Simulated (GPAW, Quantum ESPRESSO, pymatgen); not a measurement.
**ZrV2: is the PBEsol cell converged?**

A determination of ZrV2 (Physics of Metals and Metallography 46 52 1978; from the Crystallography Open Database) has the symmetry Fd-3m by its coordinates and, in the standard setting, a = 7.4300 Å; the temperature isn't stated. Of 3 other database entries left by a screen for date, conditions and known doubts (one for each paper, copies merged, outliers from papers on other subjects dropped), 3 agree within 0.3 % on the edges; their volumes differ by -0.4 to +0.8 %. The edges are given to two decimals, so volume errors under about 0.2 % aren't resolved. The runs start from another database entry of the same phase, one of these (a = 7.4500 Å). The calculations give a static lattice, without the thermal and zero-point expansion that the measured cell holds, so a cell somewhat smaller than measured can be the better one. Before PBEsol is judged against this, how far do numerical settings move its result?

Program: Quantum ESPRESSO 7.5. Level of theory: plane-wave DFT, scalar-relativistic, without spin-orbit coupling; levels PBEsol, program as each step says. Results are calculated unless marked as measured.

This is a report of a sequence of runs, with most program output left out.

### Step 1. Set-up

Symmetry: Fd-3m, No. 227, cubic system. Conventional cell: a = 7.450 Å, b = 7.450 Å, c = 7.450 Å, α = 90.00°, β = 90.00°, γ = 90.00°. Nearest to Zr lie 12 V at 3.09 Å and 4 Zr at 3.23 Å. Nearest to V lie 6 V at 2.63 Å and 6 Zr at 3.09 Å. Farther neighbours are not listed.

### Step 2. PBEsol, the base run (Quantum ESPRESSO, GBRV 1.5 ultrasoft)

PBEsol is the base level; it sets the cell against which the other runs are read. The cutoff is 544 eV.

pw.in reads:

```
&control
  calculation = 'vc-relax'
  pseudo_dir = './'
  outdir = './tmp'
  disk_io = 'none'
  tstress = .true.
  tprnfor = .true.
  forc_conv_thr = 3.89e-04
  etot_conv_thr = 1.0e-4
  nstep = 60
/
&system
  ibrav = 0
  nat = 6
  ntyp = 2
  ecutwfc = 40
  ecutrho = 240
  occupations = 'smearing'
  smearing = 'fd'
  degauss = 0.00367
  nspin = 2
  starting_magnetization(2) = 0.40
/
&electrons
  conv_thr = 3.0e-08
  mixing_beta = 0.4
  electron_maxstep = 120
/
&ions
/
&cell
  press_conv_thr = 0.15
/
ATOMIC_SPECIES
  Zr 91.224 zr_pbesol_v1.uspp.F.UPF
  V 50.941 v_pbesol_v1.4.uspp.F.UPF
CELL_PARAMETERS angstrom
  0.00000000 3.72500000 3.72500000
  3.72500000 0.00000000 3.72500000
  3.72500000 3.72500000 0.00000000
ATOMIC_POSITIONS crystal
  Zr 0.00000000 0.00000000 0.00000000
  Zr 0.25000000 0.25000000 0.25000000
  V 0.62500000 0.62500000 0.62500000
  V 0.12500000 0.62500000 0.62500000
  V 0.62500000 0.62500000 0.12500000
  V 0.62500000 0.12500000 0.62500000
K_POINTS automatic
  8 8 8 0 0 0
```

Command:

```bash
$ OMP_NUM_THREADS=1 mpirun -n 8 pw.x -nk 8 -in pw.in > pw.x.log
```

Elapsed: 3.8 min, on 8 MPI ranks of Arm Neoverse V2, shared host; peak memory 1.1 GiB.

Relaxation path:

| step | energy less that of the first step (eV) | largest force (eV/Å) | volume (Å³) |
| --- | --- | --- | --- |
| 1 | 0.0000 | 0.0000 | 103.37 |
| 2 | -0.2366 | 0.0000 | 98.07 |
| 3 | -0.2672 | 0.0000 | 95.22 |
| 4 | -0.2676 | 0.0000 | 95.51 |
| 5 | -0.2676 | 0.0000 | 95.50 |
| 6 | -0.2666 | 0.0000 | 95.50 |

| conventional cell, symmetrised | before | after | change |
| --- | --- | --- | --- |
| a (Å) | 7.450 | 7.256 | -2.6 % |
| b (Å) | 7.450 | 7.256 | -2.6 % |
| c (Å) | 7.450 | 7.256 | -2.6 % |
| volume (Å³/atom) | 17.23 | 15.92 | -7.6 % |

The relaxed structure:

```cif
data_structure
_symmetry_space_group_name_H-M 'P 1'
_symmetry_Int_Tables_number 1
_cell_length_a 5.1307
_cell_length_b 5.1307
_cell_length_c 5.1307
_cell_angle_alpha 60.000
_cell_angle_beta 60.000
_cell_angle_gamma 60.000
_cell_volume 95.50
loop_
_atom_site_label
_atom_site_type_symbol
_atom_site_fract_x
_atom_site_fract_y
_atom_site_fract_z
_atom_site_occupancy
Zr1 Zr 0.00000 0.00000 0.00000 1
Zr2 Zr 0.25000 0.25000 0.25000 1
V3 V 0.62500 0.62500 0.62500 1
V4 V 0.12500 0.62500 0.62500 1
V5 V 0.62500 0.62500 0.12500 1
V6 V 0.62500 0.12500 0.62500 1
```

Quantum ESPRESSO ends a cell relaxation with one calculation on a basis chosen anew, whose energy isn't comparable with those of the walk. The program keeps the symmetry of the start, so no distortion to lower symmetry was tested.

Conventional cell: a = 7.2559 Å (-2.34 %); volume 15.917 Å³ an atom; the starting moments died out.

PBEsol: volume error -6.9 %.

### Step 3. PBEsol, k-mesh 4×4×4

This run takes the base input with another k-mesh, to see whether the cell has converged in Brillouin-zone sampling.

pw.in, as its differences from that of step 2:

```diff
@@ -48,2 +48,2 @@
 K_POINTS automatic
-  8 8 8 0 0 0
+  4 4 4 0 0 0
```

Wall time 71 s (8 MPI ranks); peak memory 1.1 GiB; 9.4 min of CPU time.

Conventional cell: a = 7.2606 Å (-2.28 %); volume 15.948 Å³ an atom; the starting moments died out.

PBEsol, k-mesh 4×4×4: volume error -6.7 %, against -6.9 % for PBEsol; the edges move by 0.06 % at most.

### Step 4. PBEsol, cutoff 735 eV

This run takes the base input with another plane-wave cutoff, for wavefunctions and density alike. Stress converges more slowly with the basis than energy does, so cells feel a low cutoff first.

pw.in, as its differences from that of step 3:

```diff
@@ -15,4 +15,4 @@
   ntyp = 2
-  ecutwfc = 40
-  ecutrho = 240
+  ecutwfc = 54
+  ecutrho = 324
   occupations = 'smearing'
@@ -48,2 +48,2 @@
 K_POINTS automatic
-  4 4 4 0 0 0
+  8 8 8 0 0 0
```

It took 4.3 min on 8 MPI ranks; peak memory 1.4 GiB; 35 min of CPU time.

Conventional cell: a = 7.2558 Å (-2.34 %); volume 15.916 Å³ an atom; the starting moments died out.

PBEsol, cutoff 735 eV: volume error -6.9 %, against -6.9 % for PBEsol; the edges move by 0.00 % at most.

### Step 5. PBEsol, k-mesh 6×6×6

pw.in, as its differences from that of step 4:

```diff
@@ -15,4 +15,4 @@
   ntyp = 2
-  ecutwfc = 54
-  ecutrho = 324
+  ecutwfc = 40
+  ecutrho = 240
   occupations = 'smearing'
@@ -48,2 +48,2 @@
 K_POINTS automatic
-  8 8 8 0 0 0
+  6 6 6 0 0 0
```

Run time: 1.9 min. Hardware: 8 MPI ranks; peak memory 1.1 GiB; 15 min of CPU time.

Conventional cell: a = 7.2567 Å (-2.33 %); volume 15.922 Å³ an atom; the starting moments died out.

PBEsol, k-mesh 6×6×6: volume error -6.8 %, against -6.9 % for PBEsol; the edges move by 0.01 % at most.

### Step 6. PBEsol, k-mesh 10×10×10

pw.in, as its differences from that of step 5:

```diff
@@ -48,2 +48,2 @@
 K_POINTS automatic
-  6 6 6 0 0 0
+  10 10 10 0 0 0
```

It took 4.6 min on 8 MPI ranks; peak memory 1.1 GiB.

Conventional cell: a = 7.2551 Å (-2.35 %); volume 15.912 Å³ an atom; the starting moments died out.

PBEsol, k-mesh 10×10×10: volume error -6.9 %, against -6.9 % for PBEsol; the edges move by 0.01 % at most.

### Step 7. PBEsol (QE, PseudoDojo)

The next run changes the settings shown in the input.

pw.in, as its differences from that of step 6:

```diff
@@ -15,4 +15,4 @@
   ntyp = 2
-  ecutwfc = 40
-  ecutrho = 240
+  ecutwfc = 84
+  ecutrho = 336
   occupations = 'smearing'
@@ -34,4 +34,4 @@
 ATOMIC_SPECIES
-  Zr 91.224 zr_pbesol_v1.uspp.F.UPF
-  V 50.941 v_pbesol_v1.4.uspp.F.UPF
+  Zr 91.224 Zr.upf
+  V 50.941 V.upf
 CELL_PARAMETERS angstrom
@@ -48,2 +48,2 @@
 K_POINTS automatic
-  10 10 10 0 0 0
+  8 8 8 0 0 0
```

It took 7 min on 8 MPI ranks; peak memory 1.6 GiB.

The run was cut off at its time limit.

The time limit ended the run. More cores or a longer limit might finish it.

### Step 8. All runs together

| run | Δa (%) | ΔV (%) | wall time |
| --- | --- | --- | --- |
| PBEsol | -2.34 | -6.9 | 3.8 min |
| PBEsol, k-mesh 4×4×4 | -2.28 | -6.7 | 71 s |
| PBEsol, cutoff 735 eV | -2.34 | -6.9 | 4.3 min |
| PBEsol, k-mesh 6×6×6 | -2.33 | -6.8 | 1.9 min |
| PBEsol, k-mesh 10×10×10 | -2.35 | -6.9 | 4.6 min |

Quantum ESPRESSO times are on 8 MPI ranks of Arm Neoverse V2, shared host.

### Step 9. Results

| Property | Result |
| --- | --- |
| measured volume | 17.091 Å³ an atom |
| PBEsol, base settings | 15.917 Å³ an atom (-6.9 %) |
| range over the runs of the table | -6.9 to -6.7 % |

**Reading.** Among the runs of the table, settings move the PBEsol volume by 0.2 points at most (PBEsol, k-mesh 4×4×4) and single edges by 0.06 %, against a volume error of -6.9 % in the base run. A denser mesh and a higher cutoff move no edge by more than 0.02 %. Thermal and zero-point motion add to the measured volume, from a few tenths of a percent in stiff or open networks to a few percent in soft salts, soft metals and crystals of the lightest elements. A static lattice lacks it, so the fair target lies below the measured volume, by an amount that wasn't calculated. The other entries differ from the reference by up to 0.8 % in volume. The series held 10 more runs that this account leaves out, of which 1 used unsound settings on purpose. Their results may lie outside the ranges given here.

[Logs are printed without paths, hosts, clocks, repeated set-up lines and the standing remarks that a program may print on its own settings, such as how far it seeks lower states.]

[Hosts, paths, dates, database ids (printed as entryN), source tags and the programs' standing remarks are cut or masked in the printed files.]

[Quantum ESPRESSO's closing line is left out.]
